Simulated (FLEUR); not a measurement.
# Magnetic state of Mn3GeC from several starts

A self-consistent run ends on one state, which hangs on the start. Several orders of Mn3GeC are started in FLEUR and their energies compared.

Calculated with FLEUR MaX-R8.1; PBE; all-electron FLAPW, Dirac cores, scalar-relativistic bands.

## (1) Starting point

Symmetry: Pm-3m, No. 221, cubic system. Conventional cell: a = 3.793 Å, b = 3.793 Å, c = 3.793 Å, α = 90.00°, β = 90.00°, γ = 90.00°. Nearest to Mn lie 2 C at 1.90 Å and 8 Mn at 2.68 Å and 4 Ge at 2.68 Å. Nearest to Ge lie 12 Mn at 2.68 Å. Nearest to C lie 6 Mn at 1.90 Å. Farther neighbours are not listed.

Structure file:

```
Mn Ge C
1.0
     3.79336    0.00000    0.00000
     0.00000    3.79336    0.00000
     0.00000    0.00000    3.79336
Mn Ge C
3 1 1
Cartesian
  1.8967 0.0000 1.8967
  0.0000 1.8967 1.8967
  1.8967 1.8967 0.0000
  0.0000 0.0000 0.0000
  1.8967 1.8967 1.8967
```

The cell comes from a database of computed structures and need not be the stable phase.

## (2) Run 1 (ferro +++)

The parallel start is the test of whether parallel moments hold.

inpgen writes inp.xml from crystal.txt; cutoffs, mixing, functional, smearing and local orbitals are then set in the file. The k list default-1 (kpts.xml, not shown) is a Γ-centred 8×8×8 mesh; where the ranks do not divide the number of points, some are split in two of half the weight.

Contents of inp.xml:

```
<?xml version="1.0" encoding="UTF-8" standalone="no"?>
<fleurInput fleurInputVersion="0.39">
   <comment>
      Mn3GeC
   </comment>
   <calculationSetup>
      <cutoffs Kmax="4.4" Gmax="13.2" GmaxXC="13.2" numbands="0"/>
      <scfLoop itmax="90" minDistance="0.00002" maxIterBroyd="15" imix="Anderson" alpha="0.05" precondParam="0.0" spinf="2.0" sdNocoIR="T"/>
      <coreElectrons ctail="T" frcor="F" kcrel="0" coretail_lmax="0"/>
      <xcFunctional name="pbe" relativisticCorrections="F"/>
      <magnetism jspins="2"/>
      <soc l_soc="F" theta="0.0" phi="0.0" spav="F"/>
      <expertModes spex="0" secvar="F"/>
      <geometryOptimization l_f="F" forcealpha="1.0" forcemix="BFGS" epsdisp="0.00001" epsforce="0.00001"/>
      <ldaU l_linMix="F" mixParam="0.05" spinf="1.0"/>
   </calculationSetup>
   <cell>
      <bzIntegration valenceElectrons="63.0" mode="hist" fermiSmearingEnergy="0.00293995">
         <kPointListSelection listName="default-1"/>
         <xi:include xmlns:xi="http://www.w3.org/2001/XInclude" href="kpts.xml"> </xi:include>
      </bzIntegration>
      <xi:include xmlns:xi="http://www.w3.org/2001/XInclude" href="sym.xml"> </xi:include>
      <bulkLattice scale="1.0">
         <bravaisMatrix>
            <row-1>    7.1684152714649052     0.0000000000000000     0.0000000000000000</row-1>
            <row-2>    0.0000000000000000     7.1684152714649052     0.0000000000000000</row-2>
            <row-3>    0.0000000000000000     0.0000000000000000     7.1684152714649052</row-3>
         </bravaisMatrix>
      </bulkLattice>
   </cell>
   <atomSpecies>
      <species name="Manganese 3.502" element="Mn" atomicNumber="25">
         <mtSphere radius="2.23" gridPoints="737" logIncrement="0.016"/>
         <atomicCutoffs lmax="8" lnonsphr="6"/>
         <electronConfig flipSpins="F">
            <coreConfig>(1s1/2) (2s1/2) (2p1/2) (2p3/2)</coreConfig>
            <valenceConfig>(3s1/2) (3p1/2) (3p3/2) (4s1/2) (3d3/2) (3d5/2)</valenceConfig>
            <stateOccupation state="(3d3/2)" spinUp="1.251" spinDown="0.749"/>
            <stateOccupation state="(3d5/2)" spinUp="3.0" spinDown="0.0"/>
         </electronConfig>
         <energyParameters s="4" p="4" d="3" f="4"/>
         <lo type="SCLO" l="0" n="3" eDeriv="0"/>
         <lo type="SCLO" l="1" n="3" eDeriv="0"/>
      </species>
      <species name="Germanium (Ge)" element="Ge" atomicNumber="32">
         <mtSphere radius="2.71" gridPoints="895" logIncrement="0.014"/>
         <atomicCutoffs lmax="10" lnonsphr="8"/>
         <electronConfig flipSpins="F">
            <coreConfig>(1s1/2) (2s1/2) (2p1/2) (2p3/2) (3s1/2) (3p1/2) (3p3/2)</coreConfig>
            <valenceConfig>(4s1/2) (3d3/2) (3d5/2) (4p1/2) (4p3/2)</valenceConfig>
            <stateOccupation state="(4p1/2)" spinUp="0.333333" spinDown="0.333333"/>
            <stateOccupation state="(4p3/2)" spinUp="0.666667" spinDown="0.666667"/>
         </electronConfig>
         <energyParameters s="4" p="4" d="3" f="4"/>
      </species>
      <species name="Carbon (C)" element="C" atomicNumber="6">
         <mtSphere radius="1.26" gridPoints="417" logIncrement="0.024"/>
         <atomicCutoffs lmax="6" lnonsphr="4"/>
         <electronConfig flipSpins="F">
            <coreConfig>(1s1/2)</coreConfig>
            <valenceConfig>(2s1/2) (2p1/2) (2p3/2)</valenceConfig>
            <stateOccupation state="(2p1/2)" spinUp="0.333333" spinDown="0.333333"/>
            <stateOccupation state="(2p3/2)" spinUp="0.666667" spinDown="0.666667"/>
         </electronConfig>
         <energyParameters s="2" p="2" d="3" f="4"/>
      </species>
   </atomSpecies>
   <atomGroups>
      <atomGroup species="Manganese 3.502">
         <relPos label="                   1">1.000/2.000 .0000000000 1.000/2.000</relPos>
         <relPos label="                   2">.0000000000 1.000/2.000 1.000/2.000</relPos>
         <relPos label="                   3">1.000/2.000 1.000/2.000 .0000000000</relPos>
         <force calculate="T" relaxXYZ="TTT"/>
      </atomGroup>
      <atomGroup species="Germanium (Ge)">
         <relPos label="                   4">.0000000000 .0000000000 .0000000000</relPos>
         <force calculate="T" relaxXYZ="TTT"/>
      </atomGroup>
      <atomGroup species="Carbon (C)">
         <relPos label="                   5">1.000/2.000 1.000/2.000 1.000/2.000</relPos>
         <force calculate="T" relaxXYZ="TTT"/>
      </atomGroup>
   </atomGroups>
   <output dos="F" band="F" slice="F">
      <bandDOS minEnergy="-.5*Htr" maxEnergy="0.5*Htr" sigma="0.015" storeEVData="T"/>
      <plotting iplot="0" polar="F">
         <plot TwoD="T" vec1="  1.0  0.0  0.0" vec2="  0.0  1.0  0.0" vec3="  0.0  0.0  1.0" zero="  0.0  0.0  0.0" file="plot"/>
      </plotting>
      <moessbauerParams electricFieldGradient="F" isomerShift="F" coreHyperfine="F" valenceHyperfine="F"/>
   </output>
</fleurInput>
```

Contents of crystal.txt:

```
Mn3GeC
&input film=F cartesian=F /
3.79336200000  0.00000000000  0.00000000000
0.00000000000  3.79336200000  0.00000000000
0.00000000000  0.00000000000  3.79336200000
1.8897261246
1.0 1.0 1.0

5
25 0.50000000000  0.00000000000  0.50000000000 : 3.502
25 0.00000000000  0.50000000000  0.50000000000 : 3.502
25 0.50000000000  0.50000000000  0.00000000000 : 3.502
32 0.00000000000  0.00000000000  0.00000000000
6 0.50000000000  0.50000000000  0.50000000000

&kpt div1=8 div2=8 div3=8 gamma=T /
```

Started as:

```console
> OMP_NUM_THREADS=1 inpgen -f crystal.txt > inpgen.log  # inp.xml is then edited as shown
> OMP_NUM_THREADS=1 mpirun -n 4 fleur_MPI > fleur.log
```

What it wrote:

```text
Welcome to FLEUR        (www.flapw.de)
      MaX-Release 8.1          (www.max-centre.eu)

 ========== k-point set info ==========
 Selected k-point list: default-1
 k-point list type: mesh
 0 x 0 x 0
 Number of k points: 36

 ------------Calculation Setup---------------------------
 Number of MPI-tasks      :            4
 Number of PE/node        :            4
 Number of OMP-threads    :            1
 k-points in parallel     :            4
 pe's per k-point         :            1
 No of k-point loops      :            9
 Eigenvalue solver        :       lapack
 Number of basis functions:          582
 Approximate size of matrices (H+S) per k-point:         0.005 GB
 --------------------------------------------------------
Nuclear radius smaller than smallest radial mesh point for atom type 3 -- skipping its core isomer shift
 Iteration:     1   Distance:      24.80137940 me/bohr^3
Nuclear radius smaller than smallest radial mesh point for atom type 3 -- skipping its core isomer shift
 Iteration:     2   Distance:      21.03991747 me/bohr^3
Nuclear radius smaller than smallest radial mesh point for atom type 3 -- skipping its core isomer shift
 Iteration:     3   Distance:      14.53416664 me/bohr^3
Nuclear radius smaller than smallest radial mesh point for atom type 3 -- skipping its core isomer shift
 Iteration:     4   Distance:      14.53218251 me/bohr^3
Nuclear radius smaller than smallest radial mesh point for atom type 3 -- skipping its core isomer shift
 Iteration:     5   Distance:      14.78680513 me/bohr^3
Nuclear radius smaller than smallest radial mesh point for atom type 3 -- skipping its core isomer shift
 Iteration:     6   Distance:      16.90261229 me/bohr^3
Nuclear radius smaller than smallest radial mesh point for atom type 3 -- skipping its core isomer shift
 Iteration:     7   Distance:      11.26392759 me/bohr^3
Nuclear radius smaller than smallest radial mesh point for atom type 3 -- skipping its core isomer shift
 Iteration:     8   Distance:      10.13084750 me/bohr^3
Nuclear radius smaller than smallest radial mesh point for atom type 3 -- skipping its core isomer shift
 Iteration:     9   Distance:       8.29332940 me/bohr^3
Nuclear radius smaller than smallest radial mesh point for atom type 3 -- skipping its core isomer shift
 Iteration:    10   Distance:       6.55123095 me/bohr^3
Nuclear radius smaller than smallest radial mesh point for atom type 3 -- skipping its core isomer shift
[... 18 iterations left out ...]
 Iteration:    29   Distance:       0.00115872 me/bohr^3
Nuclear radius smaller than smallest radial mesh point for atom type 3 -- skipping its core isomer shift
 Iteration:    30   Distance:       0.00112033 me/bohr^3
Nuclear radius smaller than smallest radial mesh point for atom type 3 -- skipping its core isomer shift
 Iteration:    31   Distance:       0.00080257 me/bohr^3
Nuclear radius smaller than smallest radial mesh point for atom type 3 -- skipping its core isomer shift
 Iteration:    32   Distance:       0.00060541 me/bohr^3
Nuclear radius smaller than smallest radial mesh point for atom type 3 -- skipping its core isomer shift
 Iteration:    33   Distance:       0.00019998 me/bohr^3
Nuclear radius smaller than smallest radial mesh point for atom type 3 -- skipping its core isomer shift
 Iteration:    34   Distance:       0.00012268 me/bohr^3
Nuclear radius smaller than smallest radial mesh point for atom type 3 -- skipping its core isomer shift
 Iteration:    35   Distance:       0.00007078 me/bohr^3
Nuclear radius smaller than smallest radial mesh point for atom type 3 -- skipping its core isomer shift
 Iteration:    36   Distance:       0.00009107 me/bohr^3
Nuclear radius smaller than smallest radial mesh point for atom type 3 -- skipping its core isomer shift
 Iteration:    37   Distance:       0.00005336 me/bohr^3
Nuclear radius smaller than smallest radial mesh point for atom type 3 -- skipping its core isomer shift
 Iteration:    38   Distance:       0.00000902 me/bohr^3

 ********************************************************************
 Run finished successfully
 Stop message:
   all done
 ********************************************************************

--- out.xml (last complete iteration) ---
<iteration numberForCurrentRun="   38" overallNumber="   38">
         [... left out ...]
         <bandgap value="0.0001208931" units="eV"/>
         <sumValenceSingleParticleEnergies value="-30.8981034609" units="Htr"/>
         <FermiEnergy value="0.5063454673" units="Htr"/>
         <valenceDensity>
            <mtCharges spin="1">
               <mtCharge atomType="1" total="7.4452104" s="1.1381170" p="3.1764898" d="3.1053715" f="0.0194013"/>
               <mtCharge atomType="2" total="6.6850428" s="0.6774046" p="0.8770897" d="5.0729509" f="0.0410620"/>
               <mtCharge atomType="3" total="0.8496084" s="0.3027063" p="0.5368020" d="0.0091939" f="0.0008065"/>
            </mtCharges>
            <mtCharges spin="2">
               <mtCharge atomType="1" total="6.3809839" s="1.1352722" p="3.1756844" d="2.0428864" f="0.0210005"/>
               <mtCharge atomType="2" total="6.8214886" s="0.6943955" p="1.0273649" d="5.0575055" f="0.0314686"/>
               <mtCharge atomType="3" total="0.9180107" s="0.3102573" p="0.5986868" d="0.0082748" f="0.0007196"/>
            </mtCharges>
            <spinDependentCharge spin="1" total="32.9983566" interstitial="3.1280741" mtSpheres="29.8702825"/>
            <spinDependentCharge spin="2" total="30.0016434" interstitial="3.1191926" mtSpheres="26.8824508"/>
            <totalCharge value="63.0000000000"/>
         </valenceDensity>
         [... left out ...]
         <allElectronCharges>
            <spinDependentCharge spin="1" total="57.9983566" interstitial="3.1282844" mtSpheres="54.8700722"/>
            <spinDependentCharge spin="2" total="55.0016434" interstitial="3.1194040" mtSpheres="51.8822394"/>
            <totalCharge value="112.9999999884"/>
         </allElectronCharges>
         <magneticMomentsInMTSpheres units="muBohr">
            <globalMagMoment atomType="1" vec="0.00000   0.00000   1.06423"/>
            <localMagMoment atomType="1" vec="0.00000   0.00000   1.06423"/>
            <globalMagMoment atomType="2" vec="0.00000   0.00000  -0.13645"/>
            <localMagMoment atomType="2" vec="0.00000   0.00000  -0.13645"/>
            <globalMagMoment atomType="3" vec="0.00000   0.00000  -0.06840"/>
            <localMagMoment atomType="3" vec="0.00000   0.00000  -0.06840"/>
         </magneticMomentsInMTSpheres>
         <moessbauerParams unitsHFF="kG" unitsIS="e/bohr^3" unitsEFG="Htr/bohr^2">
         </moessbauerParams>
         <totalEnergy value="    -5613.1427565758" units="Htr">
            <sumOfEigenvalues value="    -3221.6635284486">
               <coreElectrons value="-3190.7654249877"/>
               <valenceElectrons value="-30.8981034609"/>
            </sumOfEigenvalues>
            <densityCoulombPotentialIntegral value="-8608.5332664297"/>
            <densityEffectivePotentialIntegral value="-8923.0183349493"/>
            <chargeDenXCDenIntegral value="-242.2244086557"/>
            <FockExchangeEnergyValence value="0.0000000000"/>
            <FockExchangeEnergyCore value="0.0000000000"/>
            <atomTypeDependentContributions atomType="1">
               <electronNucleiInteractionDifferentMTs value="4143.7604598513"/>
               <MadelungTerm value="-34.9063765911"/>
            </atomTypeDependentContributions>
            <atomTypeDependentContributions atomType="2">
               <electronNucleiInteractionDifferentMTs value="2532.4460118347"/>
               <MadelungTerm value="-10.6422863842"/>
            </atomTypeDependentContributions>
            <atomTypeDependentContributions atomType="3">
               <electronNucleiInteractionDifferentMTs value="40.9573488971"/>
               <MadelungTerm value="-5.2940376475"/>
            </atomTypeDependentContributions>
            <tkbTimesEntropy value="0.0026818958"/>
            <freeEnergy value="-5613.1454384716"/>
            <extrapolationTo0K value="-5613.1440975237"/>
         </totalEnergy>
         <densityConvergence units="me/bohr^3">
            <chargeDensity spin="1" distance="0.0000042189"/>
            <chargeDensity spin="2" distance="0.0000072340"/>
            <overallChargeDensity distance="0.0000076758"/>
            <spinDensity distance="0.0000090189"/>
         </densityConvergence>
      </iteration>
```

Wall time 66 s (4 MPI ranks of Intel Xeon 6975P-C (Granite Rapids), shared host); peak memory 0.33 GiB; 4.4 min of CPU time.

Spin moment in the muffin-tin sphere by atom:

```csv
atom,spin moment in the muffin-tin sphere (μB)
Mn1,1.06
Mn2,1.06
Mn3,1.06
Ge4,-0.14
C5,-0.07
```

This step gave:

| Property | Result |
| --- | --- |
| free energy | -152741.4686 eV |
| program's band gap on this mesh (in a metal only a level spacing) | 1.21e-4 eV |
| magnetization | 2.997 μB |
| final state | ferromagnetic, with opposed induced moments |

After 38 cycles the largest moment stands at 1.06 μB.

(Continued in part 2 of 2.)

[Logs and program files are shortened in this print: banners, set-up blocks, solver, clock and traceback lines can be left out without a mark of their own.]

[Logs are printed without paths, hosts, clocks, repeated set-up lines and the standing remarks that a program may print on its own settings, such as how far it seeks lower states.]

[Hosts, paths, dates, database ids (printed as entryN), source tags and the programs' standing remarks are cut or masked in the printed files.]

[Where a cell is said to come from a database of computed structures, the database is the Materials Project.]
